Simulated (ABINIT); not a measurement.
SnS2 (P-3m1), treated twice.

```xyz
3
Lattice="3.6456 0.0000 0.0000 -1.8228 3.1572 0.0000 0.0000 0.0000 5.8934" Properties=species:S:1:pos:R:3 pbc="T T T"
Sn    0.0000    0.0000    0.0000
S     0.0000    2.1048    1.4870
S     1.8228    1.0524    4.4064
```

 The runs that relaxed it are not among those shown.

The first (ABINIT, G0W0 on PBE, norm-conserving files, 3×3×2 mesh, 127 bands, screening to 136.1 eV, Godby-Needs plasmon pole) moved the gap on the mesh from 1.87 eV to 2.74 eV.

What gap does the second give (ABINIT, QSGW on PBE, norm-conserving files, 3×3×2 mesh, 127 bands, screening to 136.1 eV, Godby-Needs plasmon pole, carried to self-consistency)?

3.02 eV, that is +0.28 eV from the first. Updating levels and orbitals weakens the screening, and without vertex terms the gap overshoots.

A denser mesh or path gives a starting gap of 1.38 eV: the GW mesh misses a band edge, so its gaps are not the fundamental one.

The 3×3×2 mesh is coarse for this cell, which bears on the long-range parts of exchange and screening.

Measured cost of this study's runs, whether or not they are used above (ABINIT, PBE, SnS2, 3 atoms, cutoff 38 Ha), all on 4 MPI ranks of Intel Xeon Platinum 8488C (Sapphire Rapids), shared host:

| run | k-mesh | bands | screening cutoff | frequencies | runs | wall time |
| --- | --- | --- | --- | --- | --- | --- |
| SCF | 6×6×4 | – | – | – | 1 | 26 s |
| states at fixed density | 3×3×2 | 139 | – | – | 1 | 54 s |
| screening | 3×3×2 | 127 | 5 Ha | plasmon pole | 1 | 25 s |
| G0W0 self-energy | 3×3×2 | 127 | 5 Ha | plasmon pole | 1 | 10 s |
| QSGW self-energy, one cycle | 3×3×2 | 127 | 5 Ha | plasmon pole | 5 | 91 to 99 s each |
| screening, one cycle | 3×3×2 | 127 | 5 Ha | plasmon pole | 8 | 9.9 to 18 s each |

Each time is that of one step. Some steps read the files of earlier runs, which need not all be listed here.

[Paths, hosts, dates, memory and timing lines, banners, echoed tables and standing remarks are left out of the program output.]

[Logs are printed without paths, hosts, clocks, repeated set-up lines and the standing remarks that a program may print on its own settings, such as how far it seeks lower states.]

[Runs of the session that timed out or met a known fault of the program may be left out.]

[Hosts, paths, dates, database ids (printed as entryN), source tags and the programs' standing remarks are cut or masked in the printed files.]

[G0W0 gaps are taken among the corrected bands and points alone; a level outside them can change the order at an edge.]

[Where the unnamed code stands beside ABINIT at settings called matched, ABINIT's density can come from a denser mesh and the files from another edition; pairs whose starting gaps differed by over 0.03 eV were left out, so agreement reads better than it is.]
